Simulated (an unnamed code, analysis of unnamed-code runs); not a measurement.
**How often does F try the jump in NaAsF6 (R-3)?**

Aim: the prefactor of a hop in NaAsF6 (R-3) (V_F hop (2.5 Å), charge 0) from the modes of the moving atom at the start and at the top of a path found beforehand. Model: a cell of 64 host atoms with 1 F taken out.

Calculated with the unnamed code; plane-wave PAW DFT, PBEsol; finite-difference force constants of the moving atom alone.

**1. The starting structure**

The cell holds 63 atoms: 8 Na, 8 As and 47 F. Its edges and angles: a = 11.316 Å, b = 11.316 Å, c = 11.316 Å, α = 56.8°, β = 56.8°, γ = 56.8°. It derives from NaAsF6 (space group R-3). Nearest the centre at fractional (0.533, 0.387, 0.473): F34 at 1.28 Å, As57 at 1.31 Å, F20 at 2.23 Å, F47 at 2.23 Å, F54 at 2.83 Å, Na32 at 2.88 Å, F29 at 2.88 Å, F38 at 3.01 Å.

The cell's shortest repeat is 10.8 Å.

**2. Vibrations of the moving atom at the start point**

Harmonic transition-state theory takes the prefactor from the modes at the minimum and at the top. Only the moving atom is displaced, by 0.02 Å, which takes six displaced runs and a reference; the host's atoms are held.

Contents of q0_M1.start.modes/input.yaml:

```yaml
crystal:
  lattice:
    - [5.38043959, 3.10639824, 9.45773351]
    - [-5.38043959, 3.10639824, 9.45773351]
    - [0.0, -6.21279649, 9.45773351]
  atoms:
    - { symbol: Na, position: [0.25115717, 0.25114548, 0.24854853] }
    - { symbol: As, position: [-0.00871771, -0.00620883, 0.00874388] }
    - { symbol: F, position: [0.10738299, 0.4479227, 0.34012206] }
    - { symbol: F, position: [0.44902467, 0.3414929, 0.10228175] }
    - { symbol: F, position: [0.339363, 0.10949536, 0.44843026] }
    - { symbol: F, position: [0.39247173, 0.05892079, 0.150907] }
    - { symbol: F, position: [0.05333497, 0.16037457, 0.39371365] }
    - { symbol: F, position: [0.16269153, 0.39826463, 0.0491606] }
    - { symbol: Na, position: [0.22404557, 0.24300682, 0.76506617] }
    - { symbol: As, position: [0.0019868, 0.00040318, 0.49875616] }
    - { symbol: F, position: [0.11249469, 0.44638797, 0.83661514] }
    - { symbol: F, position: [0.34373869, 0.11133282, 0.93524737] }
    - { symbol: F, position: [0.39665294, 0.06175217, 0.65622122] }
    - { symbol: F, position: [0.02994552, 0.16152996, 0.90723863] }
    - { symbol: F, position: [0.16210494, 0.39651866, 0.55139669] }
    - { symbol: Na, position: [0.25268032, 0.74592923, 0.25383203] }
    - { symbol: As, position: [0.00403235, 0.49868097, -0.0032216] }
    - { symbol: F, position: [0.10593076, 0.94879759, 0.33909839] }
    - { symbol: F, position: [0.44346414, 0.84734311, 0.09740259] }
    - { symbol: F, position: [0.33387979, 0.60116752, 0.45357745] }
    - { symbol: F, position: [0.39883495, 0.55057868, 0.15912125] }
    - { symbol: F, position: [0.05174744, 0.66017469, 0.39559447] }
    - { symbol: F, position: [0.15064099, 0.90016723, 0.0586441] }
    - { symbol: Na, position: [0.25059572, 0.74878352, 0.75009156] }
    - { symbol: As, position: [0.00202618, 0.49964146, 0.49963284] }
    - { symbol: F, position: [0.10234208, 0.94602382, 0.84637181] }
    - { symbol: F, position: [0.44269682, 0.8472328, 0.61033516] }
    - { symbol: F, position: [0.34265607, 0.60702565, 0.94722894] }
    - { symbol: F, position: [0.39905284, 0.55195166, 0.66633906] }
    - { symbol: F, position: [0.05124725, 0.66076672, 0.89291426] }
    - { symbol: F, position: [0.16191993, 0.89669725, 0.54979345] }
    - { symbol: Na, position: [0.75525045, 0.25079188, 0.24609123] }
    - { symbol: As, position: [0.4999878, 0.00353288, -0.0064255] }
    - { symbol: F, position: [0.60957392, 0.44436648, 0.33407869] }
    - { symbol: F, position: [0.95747164, 0.33592808, 0.09945373] }
    - { symbol: F, position: [0.84196427, 0.10422222, 0.44767248] }
    - { symbol: F, position: [0.88142459, 0.04323176, 0.16989559] }
    - { symbol: F, position: [0.55464294, 0.16134391, 0.39151015] }
    - { symbol: F, position: [0.6623131, 0.39306613, 0.05053066] }
    - { symbol: Na, position: [0.75266401, 0.25180685, 0.74783767] }
    - { symbol: As, position: [0.49914693, 0.0039496, 0.49999343] }
    - { symbol: F, position: [0.60625952, 0.44939878, 0.83883238] }
    - { symbol: F, position: [0.9533962, 0.33808137, 0.60477247] }
    - { symbol: F, position: [0.83286768, 0.0892382, 0.95695779] }
    - { symbol: F, position: [0.89792354, 0.05195754, 0.6584014] }
    - { symbol: F, position: [0.55514757, 0.16101441, 0.88823024] }
    - { symbol: F, position: [0.67467416, 0.395547, 0.54659135] }
    - { symbol: Na, position: [0.74871788, 0.74738053, 0.25097084] }
    - { symbol: As, position: [0.50240437, 0.50007183, -0.00106352] }
    - { symbol: F, position: [0.60099676, 0.94695717, 0.34414053] }
    - { symbol: F, position: [0.9514492, 0.82764681, 0.10985675] }
    - { symbol: F, position: [0.84214923, 0.60205126, 0.44902656] }
    - { symbol: F, position: [0.895982, 0.55019098, 0.15660898] }
    - { symbol: F, position: [0.55045596, 0.66378649, 0.39072709] }
    - { symbol: F, position: [0.656014, 0.89672519, 0.05093053] }
    - { symbol: Na, position: [0.75306036, 0.74980572, 0.74747277] }
    - { symbol: As, position: [0.50494086, 0.5008497, 0.49857037] }
    - { symbol: F, position: [0.60704641, 0.94888589, 0.83562764] }
    - { symbol: F, position: [0.95063037, 0.84045328, 0.60361335] }
    - { symbol: F, position: [0.84564301, 0.5985494, 0.94400393] }
    - { symbol: F, position: [0.89746821, 0.55043661, 0.65992] }
    - { symbol: F, position: [0.55580114, 0.65861652, 0.89560543] }
    - { symbol: F, position: [0.65840208, 0.89874747, 0.55221318] }
  symmetry: { detect: false }
basis:
  ecutwfc: 420
  xc_grid: 2
hamiltonian:
  xc: pbesol
kpoints:
  mp_grid: { grid: [1, 1, 1], shift: [0.25, 0.25, 0.25] }
magnetization:
  spin_polarized: true
  initial_magnetization: 1
  spin_locking: { lock_magnetization: hard }
scf:
  occupations: { method: fixed }
  max_iter: 100
phonons:
  supercell: [1, 1, 1]
  displaced_sites: [33]
  amplitude: 0.02
```

On the command line:

```bash
$ dft run input.yaml --threads 32 --pin off --max-ram 84787MiB --backend cuda --events-out ev --progress --plain --runs-dir out --max-vram 78GiB
```

Numbers of over 12 decimals in the logs are rounded to 6 here.

Output:

```text
Engine: dft, aarch64-unknown-linux-gnu
[...]
Pseudopotential: Na, paw, valence charge 9, recommended cutoff 420 eV (normal), Na.paw
Pseudopotential: As, paw, valence charge 15, recommended cutoff 420 eV (normal), As.paw
Pseudopotential: F, paw, valence charge 7, recommended cutoff 420 eV (normal), F.paw
Functional definition: PBEsol
[...]
Crystal: 63 atoms, lattice volume = 948.447 Å³
Basis set: ecut = 420 eV, 18487 PW (Γ), exchange–correlation on 160×160×160 points (8 copies of the dense FFT grid, shifted against one another)
Bands: 324, of which v1, the nominal top of the filled ones, is band 261 counted from 1 (260 counted from 0)
[...]
k-points: 1
[...]
Functional: x = pbesol(κ = 0.804, μ = 0.123457), c = pbesol(β = 0.046)
SCF 1 converged in 12 iterations: F = -87950.512827 eV  dr2 = 7.49e-8
[...]
SCF iter   1: F=—  HF=-87950.511082 eV  |F-HF|=—  |Δ(HF+E_count)|=         —  Δρ=1.51e-6 (↑1.46e-6 ↓1.51e-6)  dr2=7.81e-8  dr2_m=1.52e-10  M=1.000 μB ∫|m|=1.078 μB  β_m=0.30  ethr=2.74e-7  ⟨swp⟩=3.0   [...]
[...]
spin=Collinear: Resta preconditioning applied to the charge; magnetization (m = ρ↑ − ρ↓) channel mixes plain (no charge-response kernel on spin).
[...]
SCF 2 converged in 5 iterations: F = -87950.512827 eV  dr2 = 1.95e-10
[...]
SCF 7 converged in 10 iterations: F = -87950.511414 eV  dr2 = 5.94e-11
[...]
SCF 8 converged in 7 iterations: F = -87950.511417 eV  dr2 = 5.50e-11
SCF converged after 5 iterations
[...]
--- Phonons: 6 displaced members + reference (amplitude 0.02 Å, Σ member SCF iterations 51) ---
  symmetry images taken by strict's conditions (phonons.symmetry_images: auto; settled by no image being taken that strict refuses)
  force constants formed among 1 of 63 sites (F 33); the other 62 at rest. The modes move the named sites alone.
  the frequencies, the zero-point energy and the sums are of the block with the acoustic sum rule laid on its rows. Row sums over every site: 2.6e-4 eV/Å² at the most
  transpose residual: 9.3e-4 eV/Å²
  largest component of a force at the reference: 3.1e-3 eV/Å on a named site, 5.7e-3 eV/Å on a site at rest
  frequencies among the named sites at Γ of the cell (cm⁻¹): 174.22 203.55 469.72
  unstable modes among the named sites: 0
  frequencies as built, with no sum rule (cm⁻¹): 174.22 203.55 469.73
  zero-point energy: 0.052538 eV/cell   skipped modes (ω ≤ 0): 0
  not written: the harmonic force-constant file, the file of eigenvectors (these modes' are written with the force constants), the density of states and the dispersion, which are of every site
[...]
```

Elapsed: 5.1 s, on 1 × NVIDIA GB200 with 32 threads of Arm Neoverse V2, shared host; peak memory 2.3 GiB; 24 s of CPU time.

Numbers from this step:

| Item | Value |
| --- | --- |
| free energy | -87950.5128 eV |
| total moment | 1 μB |
| integral of the absolute spin density | 1.058 μB |
| spin contamination | 0.001488 |
| frequencies of moving atom | 174.2, 203.5, 469.7 cm⁻¹ (negative: imaginary) |

The three modes are 174, 204 and 470 cm⁻¹: all real, a minimum for this atom with the others held.

**3. Vibrations of the moving atom at the top of the path**

The same at the top, where the mode along the path should be imaginary.

Contents of q0_M1.top.modes/input.yaml:

```yaml
crystal:
  lattice:
    - [5.38043959, 3.10639824, 9.45773351]
    - [-5.38043959, 3.10639824, 9.45773351]
    - [0.0, -6.21279649, 9.45773351]
  atoms:
    - { symbol: Na, position: [0.24992482, 0.24720489, 0.25383663] }
    - { symbol: As, position: [-0.00439472, 0.00249512, 0.00258992] }
[... 6 atom lines left out ...]
    - { symbol: Na, position: [0.23807489, 0.24560386, 0.75126545] }
[... 5 atom lines left out ...]
    - { symbol: F, position: [0.16577073, 0.40042478, 0.54501198] }
[... 4 atom lines left out ...]
    - { symbol: F, position: [0.33102816, 0.61930161, 0.44668302] }
    - { symbol: F, position: [0.39424365, 0.55458479, 0.16339549] }
[... 7 atom lines left out ...]
    - { symbol: F, position: [0.3862843, 0.5444048, 0.67501595] }
[... 2 atom lines left out ...]
    - { symbol: Na, position: [0.73717666, 0.24311925, 0.26928518] }
[... 1 atom line left out ...]
    - { symbol: F, position: [0.55208994, 0.357777, 0.44713088] }
[... 1 atom line left out ...]
    - { symbol: F, position: [0.84091198, 0.10110461, 0.45579788] }
[... 1 atom line left out ...]
    - { symbol: F, position: [0.54328844, 0.15354691, 0.39277441] }
[... 8 atom lines left out ...]
    - { symbol: F, position: [0.67105449, 0.41814508, 0.54694427] }
[... 6 atom lines left out ...]
    - { symbol: F, position: [0.54985828, 0.68812799, 0.37729293] }
[... 2 atom lines left out ...]
    - { symbol: As, position: [0.50177815, 0.52046368, 0.49487795] }
[... 5 atom lines left out ...]
    - { symbol: F, position: [0.65595192, 0.8934666, 0.55154887] }
  symmetry: { detect: false }
basis:
  ecutwfc: 420
  xc_grid: 2
hamiltonian:
  xc: pbesol
kpoints:
  mp_grid: { grid: [1, 1, 1], shift: [0.25, 0.25, 0.25] }
magnetization:
  spin_polarized: true
  initial_magnetization: 1
  spin_locking: { lock_magnetization: hard }
scf:
  occupations: { method: fixed }
  max_iter: 100
phonons:
  supercell: [1, 1, 1]
  displaced_sites: [33]
  amplitude: 0.02
```

Output:

```text
[...]
Crystal: 63 atoms, lattice volume = 948.447 Å³
Basis set: ecut = 420 eV, 18487 PW (Γ), exchange–correlation on 160×160×160 points (8 copies of the dense FFT grid, shifted against one another)
Bands: 324, of which v1, the nominal top of the filled ones, is band 261 counted from 1 (260 counted from 0)
[...]
k-points: 1
[...]
SCF 1 converged in 12 iterations: F = -87950.075925 eV  dr2 = 6.96e-8
[...]
SCF iter   1: F=—  HF=-87950.074141 eV  |F-HF|=—  |Δ(HF+E_count)|=         —  Δρ=1.46e-6 (↑1.44e-6 ↓1.46e-6)  dr2=7.14e-8  dr2_m=1.34e-10  M=1.000 μB ∫|m|=1.087 μB  β_m=0.30  ethr=2.69e-7  ⟨swp⟩=3.0   [...]
[...]
SCF 2 converged in 5 iterations: F = -87950.075925 eV  dr2 = 4.23e-10
[...]
SCF 7 converged in 10 iterations: F = -87950.074566 eV  dr2 = 7.52e-11
[...]
SCF 8 converged in 8 iterations: F = -87950.074323 eV  dr2 = 4.22e-11
SCF converged after 5 iterations
[...]
transpose residual: 1.6e-3 eV/Å²
[...]
frequencies among the named sites at Γ of the cell (cm⁻¹): -66.93 170.50 395.02
  unstable modes among the named sites: 1
  frequencies as built, with no sum rule (cm⁻¹): -66.92 170.50 395.02
  zero-point energy: 0.035058 eV/cell   skipped modes (ω ≤ 0): 1, of them read as no rigid motion or as one in doubt: 1 (1.000e0 modes/cell left out, lowest -66.93 cm⁻¹)
[...]
```

The job ended after 6.4 s (1 × NVIDIA GB200 with 32 threads; peak memory 2.3 GiB; 26 s of CPU time).

Read from the output:

| Property | Result |
| --- | --- |
| free energy | -87950.0759 eV |
| total moment | 1 μB |
| integral of the absolute spin density | 1.054 μB |
| spin contamination | 8.32e-4 |
| frequencies of moving atom | -66.93, 170.5, 395.0 cm⁻¹ (negative: imaginary) |

The three modes are 67i, 171 and 395 cm⁻¹: one imaginary, a saddle of first order for this atom with the others held.

**4. Attempt frequency and hop rate**

Analysis of the runs above: harmonic transition-state theory from the moving atom's modes alone (Vineyard), PBEsol.

It gives:

* attempt frequency: 7.414 THz

Hop rate against temperature:

```
temperature (K)  hop rate (1/s)
            200            72.6
            300           3.4e5
            400           2.3e7
            600           1.6e9
            800          1.3e10
           1000          4.7e10
```

**5. Summary of results**

| Property | Result |
| --- | --- |
| attempt frequency (attempt frequency and hop rate) | 7.41 THz |

In words: The attempt frequency, the product of the three frequencies at the start over that of the two real ones at the top (Vineyard), is 7.4 THz. With the barrier of 0.44 eV it gives 1.6e+09 hops a second at 600 K along this one path; equivalent neighbouring sites multiply that. The host's atoms were held, though they move along the path too, so the prefactor is rough. Limits: one k-point off the zone centre stands for the whole zone; PBEsol makes the gap too small and tends to spread out bound carriers.

[Logs are printed without paths, hosts, clocks, repeated set-up lines and the standing remarks that a program may print on its own settings, such as how far it seeks lower states.]

[Hosts, paths, dates, database ids (printed as entryN), source tags and the programs' standing remarks are cut or masked in the printed files.]
